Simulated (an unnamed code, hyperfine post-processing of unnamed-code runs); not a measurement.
# 29Si NMR of paramagnetic MnCu2SiSe4, part 2 of 2

Aim: the shifts that the unpaired electrons of Mn give to the NMR lines of 29Si, 77Se and 63Cu in MnCu2SiSe4 at 320 K.

DFT, PBEsol+U, plane-wave PAW, default files, collinear spin, scalar-relativistic.

So far. Step 2 (The ferromagnetic state): Spin density in the ac plane at fractional y = 0.325, with atoms of Se and Mn and Si within 0.2 Å of it.

**3. One ion reversed at a time**

Above the ordering point the moments are not free: their couplings set the Weiss constant, which scales every shift. Reversing one ion measures these couplings, and shows at once how much of each shift that ion sends.

File input.yaml:

```yaml
crystal:
  lattice:
    - [7.94395, 0.0, 0.0]
    - [0.0, 6.783268, 0.0]
    - [0.0, 0.0, 6.566896]
  atoms:
    - { symbol: Se, position: [0.5, 0.3020531782, 0.8580224512] }
    - { symbol: Se, position: [0.0, 0.6979468218, 0.3580224512] }
    - { symbol: Se, position: [0.7668315247, 0.8413818093, 0.8786958463] }
    - { symbol: Se, position: [0.7331684753, 0.1586181907, 0.3786958463] }
    - { symbol: Se, position: [0.2668315247, 0.1586181907, 0.3786958463] }
    - { symbol: Se, position: [0.2331684753, 0.8413818093, 0.8786958463] }
    - { symbol: Se, position: [0.5, 0.6512328659, 0.4013353083] }
    - { symbol: Se, position: [0.0, 0.3487671341, 0.9013353083] }
    - { symbol: Cu, position: [0.7484864091, 0.8248777096, 0.5129521779] }
    - { symbol: Cu, position: [0.7515135909, 0.1751222904, 0.0129521779] }
    - { symbol: Cu, position: [0.2484864091, 0.1751222904, 0.0129521779] }
    - { symbol: Cu, position: [0.2515135909, 0.8248777096, 0.5129521779] }
    - { symbol: Mn, position: [0.5, 0.6520880312, 0.0056578427], spin: -4.4 }
    - { symbol: Mn, position: [0.0, 0.3479119688, 0.5056578427], spin: 4.4 }
    - { symbol: Si, position: [0.5, 0.3248017894, 0.5041893494] }
    - { symbol: Si, position: [0.0, 0.6751982106, 1.0041893494] }
magnetization:
  spin_polarized: true
kpoints:
  mp_grid: { grid: [3, 3, 3] }
scf:
  lower_state_search: "off"
  occupations: { method: fermi_dirac, width: 0.02 }
hamiltonian:
  xc: pbesol
  hubbard: [{ species: Mn, l: d, u_eff: 3.9 }]
output:
  efg:
    contact_densities: true
    quadrupole_moments_barn: { Cu: -0.22, Mn: 0.33 }
  forces: false
```

Run with:

```console
$ dft run input.yaml --threads 4 --pin off --max-ram 8192MiB --backend cpu --events-out ev --progress --plain --runs-dir out
```

What it wrote:

```text
[a pick of lines, long numbers rounded; other set-up, energy and force rows are left out]
[...]
atom   1  Se V_zz =   +25.138689   η = 0.0173   by run symmetry: allowed
[...]
atom   2  Se V_zz =   +25.137584   η = 0.0173   by run symmetry: allowed
[...]
atom   3  Se V_zz =   +22.377067   η = 0.0182   by run symmetry: allowed
[...]
atom   4  Se V_zz =   +22.376914   η = 0.0182   by run symmetry: allowed
[...]
atom   5  Se V_zz =   +22.376914   η = 0.0182   by run symmetry: allowed
[...]
atom   6  Se V_zz =   +22.377067   η = 0.0182   by run symmetry: allowed
[...]
atom   7  Se V_zz =   +23.107542   η = 0.1749   by run symmetry: allowed
[...]
atom   8  Se V_zz =   +23.107820   η = 0.1749   by run symmetry: allowed
[...]
atom   9  Cu V_zz =    -1.368999   η = 0.8094   by run symmetry: allowed   C_q = +7.2825 MHz
[...]
atom  10  Cu V_zz =    -1.369006   η = 0.8094   by run symmetry: allowed   C_q = +7.2825 MHz
[...]
atom  11  Cu V_zz =    -1.369006   η = 0.8094   by run symmetry: allowed   C_q = +7.2825 MHz
[...]
atom  12  Cu V_zz =    -1.368999   η = 0.8094   by run symmetry: allowed   C_q = +7.2825 MHz
[...]
atom  13  Mn V_zz =    +1.305684   η = 0.2891   by run symmetry: allowed   C_q = +10.4185 MHz
[...]
atom  14  Mn V_zz =    +1.305696   η = 0.2887   by run symmetry: allowed   C_q = +10.4186 MHz
[...]
atom  15  Si V_zz =    +0.304839   η = 0.5565   by run symmetry: allowed
[...]
atom  16  Si V_zz =    +0.305425   η = 0.5557   by run symmetry: allowed
[...]
Occupation matrices written to <dir>
```

Wall time 51 s (4 threads of Arm Neoverse V2, shared host); peak memory 1.9 GiB.

The parallel state has -78732.0351 eV at zero smearing. Each flip reverses one ion with all its periodic images. It gives an energy and, by half the change of the contact field, the share of that set of ions in each shift at 320 K (ppm; atoms of one site can get unlike shares):

| atom reversed | energy (eV) | change (meV) | Si | Se(1) | Se(2) | Se(3) | Cu |
| --- | --- | --- | --- | --- | --- | --- | --- |
| Mn13 | -78732.0371 | -1.9 | 2820 / 5550 | 3260 / 15300 | 1490 / 25600 | 5810 / 20900 | 5480 / 6370 |

In mean-field theory Θ = ΔE (S + 1) / (6 S k_B): Θ = -5 K. Couplings between an ion and its own images are missing, and in this cell images lie no farther than 1.2 times the shortest distance between magnetic ions, so couplings that may matter are lost and this Θ is not relied on. Θ = 0 is used for the shifts.

**4. Other levels of theory**

Spin transfer to the ligands hangs on how far the functional delocalises the open shell, so other levels show how much the fields depend on it.

Contact fields (T) with all moments parallel; times on 4 threads of Arm Neoverse V2, shared host.

| level | moment (μB) | time | Si | Se(1) | Se(2) | Se(3) | Cu |
| --- | --- | --- | --- | --- | --- | --- | --- |
| PBEsol +U Mn 3.9 eV | 10.00 | 47 s | 1.71 | 3.80 | 5.53 | 5.45 | 2.42 |
| PBEsol +U Mn 3 eV | 10.00 | 46 s | 1.85 | 4.16 | 6.12 | 6.01 | 2.58 |
| PBEsol +U Mn 5 eV | 10.00 | 41 s | 1.58 | 3.36 | 4.85 | 4.80 | 2.24 |

**5. Scaling to the paramagnet**

The shift is δ = B · g μB (S + 1) / (3 k_B (T − Θ)) with g = 2; at 320 K and Θ = 0 K one tesla gives 4898 ppm. The anisotropy is a sum over point dipoles on the Mn ions, scaled alike; on atoms bound to Mn, spin in their own p shell adds an anisotropy that this leaves out.

```csv
site,nucleus,δ_iso (ppm),reduced anisotropy (ppm),asymmetry
Si,29Si,8380,-537,0.77
Se(1),77Se,18600,2400,0.09
Se(2),77Se,27100,2370,0.16
Se(3),77Se,26700,2740,0.21
Cu,63Cu,11800,362,0.62
```

The reduced anisotropy is δ_zz − δ_iso, with zz the principal value farthest from δ_iso. The Weiss constant adds its own doubt: exchange couplings from semilocal functionals with a U can miss even their sign, and a Θ lower by 100 K would lower every shift by 24 %.

29Si MAS at 9.4 T (79.6 MHz), 20 kHz, 320 K; contact and dipolar shift alone, no orbital or quadrupolar part; lines under 1.5 % of the strongest are left out. NMR lines, with heights relative to the strongest:

```csv
position (ppm),label,intensity
7623.0,Si -3,2.6
7874.4,Si -2,14
8125.7,Si -1,41
8377.0,Si centre,100
8628.4,Si +1,52
8879.7,Si +2,10
9131.0,Si +3,1.9
```

**6. What came out**

```
spin of Mn                                   : 2.50
Weiss constant, mean field (rough, not used) : -5 K
29Si contact shift at 320 K, Θ = 0 K         : 8380 ppm
77Se contact shift at 320 K, Θ = 0 K         : 18600, 27100, 26700 ppm
63Cu contact shift at 320 K, Θ = 0 K         : 11800 ppm
```

**Reading.** At 320 K the Mn moments shift 29Si on Si by 8380 ppm, 77Se on Se(1) by 18600 ppm, 77Se on Se(2) by 27100 ppm, 77Se on Se(3) by 26700 ppm and 63Cu on Cu by 11800 ppm, scaled with a pure Curie law. No measured Weiss constant is at hand, and the one from single flips is too rough to scale with, so the shifts are given for a pure Curie law; each 30 K of Θ would move them by about 9 %. Over the levels shown that keep the moment, the field at Si runs from 1.58 T (PBEsol +U Mn 5 eV) to 1.85 T (PBEsol +U Mn 3 eV). 2 further runs of this session (trial settings, or flips that did not finish) are not shown. All this holds only well above the ordering temperature and the strongest exchange, neither of which is computed. The orbital (chemical) shift and the pseudocontact shift from g anisotropy are not included. For anions bound to the magnetic ion the point-dipole anisotropy lacks the spin in their own p orbitals, and their lines are broad and relax fast. The dipole sum is for a spherical crystallite; bulk susceptibility, which broadens real lines, and quadrupolar couplings are left out.

[Logs are printed without paths, hosts, clocks, repeated set-up lines and the standing remarks that a program may print on its own settings, such as how far it seeks lower states.]

[Hosts, paths, dates, database ids (printed as entryN), source tags and the programs' standing remarks are cut or masked in the printed files.]
